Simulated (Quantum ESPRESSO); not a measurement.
# BaO (Fm-3m): phonons by level of theory, part 2 of 3

Aim: how far do the phonons of BaO (Fm-3m) hang on the functional and the potentials?

Quantum ESPRESSO 7.5; DFT LDA, scalar-relativistic, plane waves, PseudoDojo norm-conserving pseudopotentials.

So far, mean static dielectric tensor (ions relaxed, fixed cell): step 6 (zone-centre analysis) 73.6; step 11 (PBE PseudoDojo norm-conserving, cell volume +7.8 %) 91.2; step 17 (PBE D3(BJ) GBRV ultrasoft, cell volume +5.4 %, cutoff 45 Ry) 63.2.

The database entry behind the starting cell differs from later determinations by our own check (about 0.7 % short), so it need not match the best structure at ambient conditions.

### 18. Check by a frozen phonon, PBE+D3(BJ), GBRV ultrasoft

frozen.in reads:

```
&control
   calculation = 'scf'
   prefix = 'x'
   outdir = './tmp'
   pseudo_dir = './pseudo'
   tprnfor = .true.
/
&system
   ibrav = 2
   celldm(1) = 10.48501839
   nat = 2
   ntyp = 2
   ecutwfc = 45.0
   ecutrho = 270.0
   occupations = 'fixed'
   nbnd = 10
   vdw_corr = 'grimme-d3'
   dftd3_version = 4
   dftd3_threebody = .false.
/
&electrons
   conv_thr = 1.0d-11
   mixing_beta = 0.7
   electron_maxstep = 100
/
ATOMIC_SPECIES
 Ba    137.3270  Ba.upf
 O      15.9990  O.upf
ATOMIC_POSITIONS crystal
 Ba    -0.000314932  -0.000314932   0.000314932
 O      0.502703466   0.502703466   0.497296534
K_POINTS automatic
 12 12 12 0 0 0
```

Started as:

```bash
$ OMP_NUM_THREADS=1 mpirun -n 4 pw.x -nk 4 -in frozen.in > frozen.out
```

Wall time 15 s (4 MPI ranks of Arm Neoverse V1, shared host); 61 s of CPU time.

This step gave:

* frequency from the forces: 102.2 cm⁻¹
* frequency from linear response: 101.9 cm⁻¹

The forces give 102.2 cm⁻¹ against 101.9 cm⁻¹ from linear response after the sum rule.

### 19. Relaxation, Wu-Cohen GGA, GBRV ultrasoft

The potential files stay those of the level before; they were made for another functional, which input_dft overrides.

This step: DFT Wu-Cohen GGA, scalar-relativistic, plane waves, GBRV ultrasoft pseudopotentials (Quantum ESPRESSO 7.5).

relax.in reads:

```
&control
   calculation = 'vc-relax'
   prefix = 'x'
   outdir = './tmp'
   pseudo_dir = './pseudo'
   tprnfor = .true.
   tstress = .true.
   forc_conv_thr = 2.0d-05
   etot_conv_thr = 1.0d-07
   nstep = 40
/
&system
   ibrav = 2
   celldm(1) = 10.30297571
   nat = 2
   ntyp = 2
   ecutwfc = 54
   ecutrho = 324.0
   input_dft = 'wc'
   occupations = 'fixed'
   nbnd = 10
/
&electrons
   conv_thr = 1.0d-11
   mixing_beta = 0.7
   electron_maxstep = 100
/
&ions
/
&cell
   press_conv_thr = 0.2
/
ATOMIC_SPECIES
 Ba    137.3270  Ba.upf
 O      15.9990  O.upf
ATOMIC_POSITIONS crystal
 Ba     0.000000000   0.000000000   0.000000000
 O      0.500000000   0.500000000   0.500000000
K_POINTS automatic
 10 10 10 0 0 0
```

Started as:

```bash
$ OMP_NUM_THREADS=1 mpirun -n 4 pw.x -nk 4 -in relax.in > relax.out
```

Run time: 42 s. Hardware: 4 MPI ranks; 2.8 min of CPU time.

The steps of the relaxation:

```
step  energy less that of the first step (eV)  largest force (eV/Å)  pressure (GPa)  volume (Å³)
   1                                   0.0000                0.0000            2.89        40.52
   2                                  -0.0084                0.0000            1.58        41.12
   3                                  -0.0121                0.0000            0.25        41.78
   4                                  -0.0122                0.0000            0.01        41.91
   5                                  -0.0122                0.0000            0.00        41.92
   6                                  -0.0131                0.0000            0.01        41.92
```

```
conventional cell, symmetrised  before  after  change
                         a (Å)   5.452  5.514  +1.1 %
                         b (Å)   5.452  5.514  +1.1 %
                         c (Å)   5.452  5.514  +1.1 %
              volume (Å³/atom)   20.26  20.96  +3.5 %
```

The relaxed structure:

```cif
data_structure
_symmetry_space_group_name_H-M 'P 1'
_symmetry_Int_Tables_number 1
_cell_length_a 3.8991
_cell_length_b 3.8991
_cell_length_c 3.8991
_cell_angle_alpha 60.000
_cell_angle_beta 60.000
_cell_angle_gamma 60.000
_cell_volume 41.92
loop_
_atom_site_label
_atom_site_type_symbol
_atom_site_fract_x
_atom_site_fract_y
_atom_site_fract_z
_atom_site_occupancy
Ba1 Ba 0.00000 0.00000 0.00000 1
O2 O 0.50000 0.50000 0.50000 1
```

Numbers from this step:

- volume per atom: 20.96 Å³
- pressure: 0.005 GPa
- gap on the k-mesh: 1.868 eV

The volume changes by +3.5 % from the cell with which this run began.

### 20. Self-consistent run for the response, Wu-Cohen GGA, GBRV ultrasoft

scf.in reads:

```
&control
   calculation = 'scf'
   prefix = 'x'
   outdir = './tmp'
   pseudo_dir = './pseudo'
   tprnfor = .true.
   tstress = .true.
/
&system
   ibrav = 2
   celldm(1) = 10.42023536
   nat = 2
   ntyp = 2
   ecutwfc = 45.0
   ecutrho = 270.0
   input_dft = 'wc'
   occupations = 'fixed'
   nbnd = 10
/
&electrons
   conv_thr = 1.0d-12
   mixing_beta = 0.7
   electron_maxstep = 100
/
ATOMIC_SPECIES
 Ba    137.3270  Ba.upf
 O      15.9990  O.upf
ATOMIC_POSITIONS crystal
 Ba     0.000000000   0.000000000   0.000000000
 O      0.500000000   0.500000000   0.500000000
K_POINTS automatic
 12 12 12 0 0 0
```

Started as:

```bash
$ OMP_NUM_THREADS=1 mpirun -n 4 pw.x -nk 4 -in scf.in > scf.out
```

Wall time 9.1 s (4 MPI ranks); 36 s of CPU time.

Numbers from this step:

* pressure: 0.04300 GPa

### 21. Linear response at Γ, Wu-Cohen GGA, GBRV ultrasoft

It starts from a fresh copy of the ground state of step 20.

ph.in reads:

```
phonons
&inputph
   prefix = 'x'
   outdir = './tmp'
   fildyn = 'g.dyn'
   tr2_ph = 1.0d-18
   epsil = .true.
/
0.000000000000 0.000000000000 0.000000000000
```

Started as:

```bash
$ OMP_NUM_THREADS=1 mpirun -n 4 ph.x -nk 4 -in ph.in > ph.out
```

The job ended after 1.7 min (4 MPI ranks).

Numbers from this step:

| Property | Result |
| --- | --- |
| miss of the charge sum rule | 0.001610 e |
| largest acoustic frequency at the zone centre before the sum rule | 0.32 cm⁻¹ |
| highest optical zone-centre mode (no LO-TO term) | 98.63 cm⁻¹ |
| lowest optical zone-centre mode | 98.63 cm⁻¹ |
| mean high-frequency dielectric constant | 4.311 |
| largest Born charge in size (third of the trace) | 2.780 e |

Born charge (rows field, columns displacement), before the sum rule (e), principal values of the symmetric part by kind of site:

```
atom  atoms with these values    low  middle   high   mean
 Ba1                        1   2.78    2.78   2.78   2.78
  O2                        1  -2.78   -2.78  -2.78  -2.78
```

In full for O2:

```
-2.78  0.00  0.00
 0.00 -2.78  0.00
 0.00  0.00 -2.78
```

The acoustic modes at Γ come out as far as 0.3 cm⁻¹ from zero, where they should vanish, a small numerical error; the Born charges miss their sum rule by 0.0016 e, which is good.

### 22. Zone-centre analysis, Wu-Cohen GGA, GBRV ultrasoft

dynmat.in reads:

```
&input
   fildyn = 'g.dyn'
   asr = 'simple'
   fileig = 'dynmat.eig'
   lperm = .true.
/
```

Started as:

```bash
$ dynmat.x -in dynmat.in > dynmat.out
```

Run time: 0.46 s. Hardware: 1 thread.

Read from the output:

```yaml
highest_optical_zone_centre_mode_no_lo_to_term: 98.61 cm⁻¹
lowest_optical_zone_centre_mode: 98.61 cm⁻¹
mean_static_dielectric_constant: 69.40
```

Unit eigenvectors of the mass-weighted matrix after the sum rule; no LO-TO term. The modes at Γ (shares of kinetic energy by element, %):

```
mode  frequency (cm⁻¹)  symmetry  Ba %  O %
   1               0.0  acoustic    90   10
   2               0.0  acoustic    90   10
   3               0.0  acoustic    90   10
   4              98.6       T1u    10   90
   5              98.6       T1u    10   90
   6              98.6       T1u    10   90
```

With Wu-Cohen GGA and GBRV ultrasoft the highest optical mode lies at 99 cm⁻¹, +0.8 % from the first level, in a cell 3.5 % larger.

### 23. Check by a frozen phonon, Wu-Cohen GGA, GBRV ultrasoft

frozen.in reads:

```
&control
   calculation = 'scf'
   prefix = 'x'
   outdir = './tmp'
   pseudo_dir = './pseudo'
   tprnfor = .true.
/
&system
   ibrav = 2
   celldm(1) = 10.42023536
   nat = 2
   ntyp = 2
   ecutwfc = 45.0
   ecutrho = 270.0
   input_dft = 'wc'
   occupations = 'fixed'
   nbnd = 10
/
&electrons
   conv_thr = 1.0d-11
   mixing_beta = 0.7
   electron_maxstep = 100
/
ATOMIC_SPECIES
 Ba    137.3270  Ba.upf
 O      15.9990  O.upf
ATOMIC_POSITIONS crystal
 Ba     0.000316890  -0.000316890   0.000316890
 O      0.497279726   0.502720274   0.497279726
K_POINTS automatic
 12 12 12 0 0 0
```

Started as:

```bash
$ OMP_NUM_THREADS=1 mpirun -n 4 pw.x -nk 4 -in frozen.in > frozen.out
```

It took 12 s on 4 MPI ranks.

Numbers from this step:

```
frequency from the forces      : 99.1 cm⁻¹
frequency from linear response : 98.6 cm⁻¹
```

The forces give 99.1 cm⁻¹ against 98.6 cm⁻¹ from linear response after the sum rule.

### 24. Relaxation, vdW-DF-cx, GBRV ultrasoft

The potential files stay those of the level before; they were made for another functional, which input_dft overrides.

This step: DFT vdW-DF-cx, scalar-relativistic, plane waves, GBRV ultrasoft pseudopotentials (Quantum ESPRESSO 7.5).

Edit relax.in of step 19 so:

```diff
@@ -18,3 +18,3 @@
    ecutrho = 324.0
-   input_dft = 'wc'
+   input_dft = 'vdw-df-cx'
    occupations = 'fixed'
```

Started as:

```bash
$ OMP_NUM_THREADS=1 mpirun -n 4 pw.x -nk 4 -in relax.in > relax.out
```

It took 75 s on 4 MPI ranks; 5 min of CPU time.

The steps of the relaxation:

```
step  energy less that of the first step (eV)  largest force (eV/Å)  pressure (GPa)  volume (Å³)
   1                                   0.0000                0.0000            3.27        40.52
   2                                  -0.0107                0.0000            1.79        41.20
   3                                  -0.0155                0.0000            0.29        41.95
   4                                  -0.0156                0.0000            0.01        42.10
   5                                  -0.0156                0.0000            0.00        42.11
   6                                  -0.0166                0.0000            0.01        42.11
```

```
conventional cell, symmetrised  before  after  change
                         a (Å)   5.452  5.523  +1.3 %
                         b (Å)   5.452  5.523  +1.3 %
                         c (Å)   5.452  5.523  +1.3 %
              volume (Å³/atom)   20.26  21.05  +3.9 %
```

The relaxed structure:

```
CELL_PARAMETERS angstrom
-2.76126 0.00000 2.76126
0.00000 2.76126 2.76126
-2.76126 2.76126 0.00000
ATOMIC_POSITIONS crystal
Ba 0.00000 0.00000 0.00000
O 0.50000 0.50000 0.50000
```

This step gave:

| Quantity | Value |
| --- | --- |
| volume per atom | 21.05 Å³ |
| pressure | 0.006000 GPa |
| gap on the k-mesh | 1.965 eV |

The volume changes by +3.9 % from the cell with which this run began.

### 25. Ground state, vdW-DF-cx, GBRV ultrasoft

Edit scf.in of step 20 so:

```diff
@@ -10,3 +10,3 @@
    ibrav = 2
-   celldm(1) = 10.42023536
+   celldm(1) = 10.43606936
    nat = 2
@@ -15,3 +15,3 @@
    ecutrho = 270.0
-   input_dft = 'wc'
+   input_dft = 'vdw-df-cx'
    occupations = 'fixed'
```

Started as:

```bash
$ OMP_NUM_THREADS=1 mpirun -n 4 pw.x -nk 4 -in scf.in > scf.out
```

Run time: 26 s. Hardware: 4 MPI ranks; 1.8 min of CPU time.

Numbers from this step:

```yaml
pressure: 0.04900 GPa
```

### 26. Linear response at Γ, vdW-DF-cx, GBRV ultrasoft

It starts from a fresh copy of the ground state of step 25.

ph.in is that of step 21.

Started as:

```bash
$ OMP_NUM_THREADS=1 mpirun -n 4 ph.x -nk 4 -in ph.in > ph.out
```

Wall time 2.4 min (4 MPI ranks); 9.6 min of CPU time.

Read from the output:

```yaml
miss_of_the_charge_sum_rule: 0.001670 e
largest_acoustic_frequency_at_the_zone_centre_before_the_sum_rule: 9.01 cm⁻¹
highest_optical_zone_centre_mode_no_lo_to_term: 112.9 cm⁻¹
lowest_optical_zone_centre_mode: 112.9 cm⁻¹
mean_high_frequency_dielectric_constant: 4.247
largest_born_charge_in_size_third_of_the_trace: 2.773 e
```

Born charge (rows field, columns displacement), before the sum rule (e), principal values of the symmetric part by kind of site:

```
atom  atoms with these values    low  middle   high   mean
 Ba1                        1   2.77    2.77   2.77   2.77
  O2                        1  -2.77   -2.77  -2.77  -2.77
```

In full for O2:

```
-2.77  0.00  0.00
 0.00 -2.77  0.00
 0.00  0.00 -2.77
```

The acoustic modes at Γ come out as far as 9.0 cm⁻¹ from zero, where they should vanish, a small numerical error; the Born charges miss their sum rule by 0.0017 e, which is good.

### 27. Modes with the sum rule, vdW-DF-cx, GBRV ultrasoft

dynmat.in is that of step 22.

Started as:

```bash
$ dynmat.x -in dynmat.in > dynmat.out
```

The job ended after 0.46 s (1 thread).

Read from the output:

```
highest optical zone-centre mode (no LO-TO term) : 111.7 cm⁻¹
lowest optical zone-centre mode                  : 111.7 cm⁻¹
mean static dielectric constant                  : 54.45
```

Unit eigenvectors of the mass-weighted matrix after the sum rule; no LO-TO term. Modes at Γ, with each element's share of the kinetic energy:

```
mode  frequency (cm⁻¹)  symmetry  Ba %  O %
   1               0.0  acoustic    90   10
   2               0.0  acoustic    90   10
   3               0.0  acoustic    90   10
   4             111.7       T1u    10   90
   5             111.7       T1u    10   90
   6             111.7       T1u    10   90
```

With vdW-DF-cx and GBRV ultrasoft the highest optical mode lies at 112 cm⁻¹, +14.2 % from the first level, in a cell 3.9 % larger.

### 28. A frozen mode, vdW-DF-cx, GBRV ultrasoft

Edit frozen.in of step 23 so:

```diff
@@ -9,3 +9,3 @@
    ibrav = 2
-   celldm(1) = 10.42023536
+   celldm(1) = 10.43606936
    nat = 2
@@ -14,3 +14,3 @@
    ecutrho = 270.0
-   input_dft = 'wc'
+   input_dft = 'vdw-df-cx'
    occupations = 'fixed'
@@ -27,4 +27,4 @@
 ATOMIC_POSITIONS crystal
- Ba     0.000316890  -0.000316890   0.000316890
- O      0.497279726   0.502720274   0.497279726
+ Ba     0.000316409  -0.000316409   0.000316409
+ O      0.497283854   0.502716146   0.497283854
 K_POINTS automatic
```

Started as:

```bash
$ OMP_NUM_THREADS=1 mpirun -n 4 pw.x -nk 4 -in frozen.in > frozen.out
```

Wall time 31 s (4 MPI ranks); 2.1 min of CPU time.

This step gave:

```yaml
frequency_from_the_forces: 112 cm⁻¹
frequency_from_linear_response: 111.7 cm⁻¹
```

The forces give 112.0 cm⁻¹ against 111.7 cm⁻¹ from linear response after the sum rule and 112.9 cm⁻¹ before it.

### 29. Relaxation, LDA, JTH PAW

The potential files change with the level, under the same file names as before.

This step: DFT LDA, scalar-relativistic, plane waves, JTH PAW pseudopotentials (Quantum ESPRESSO 7.5).

Edit relax.in of step 24 so:

```diff
@@ -16,5 +16,4 @@
    ntyp = 2
-   ecutwfc = 54
-   ecutrho = 324.0
-   input_dft = 'vdw-df-cx'
+   ecutwfc = 60
+   ecutrho = 300.0
    occupations = 'fixed'
```

Started as:

```bash
$ OMP_NUM_THREADS=1 mpirun -n 4 pw.x -nk 4 -in relax.in > relax.out
```

The job ended after 36 s (4 MPI ranks).

(Part 2 of 3 ends here.)

[Host names and launcher messages were left out of these logs when they were recorded.]

[Logs are printed without paths, hosts, clocks, repeated set-up lines and the standing remarks that a program may print on its own settings, such as how far it seeks lower states.]

[Hosts, paths, dates, database ids (printed as entryN), source tags and the programs' standing remarks are cut or masked in the printed files.]
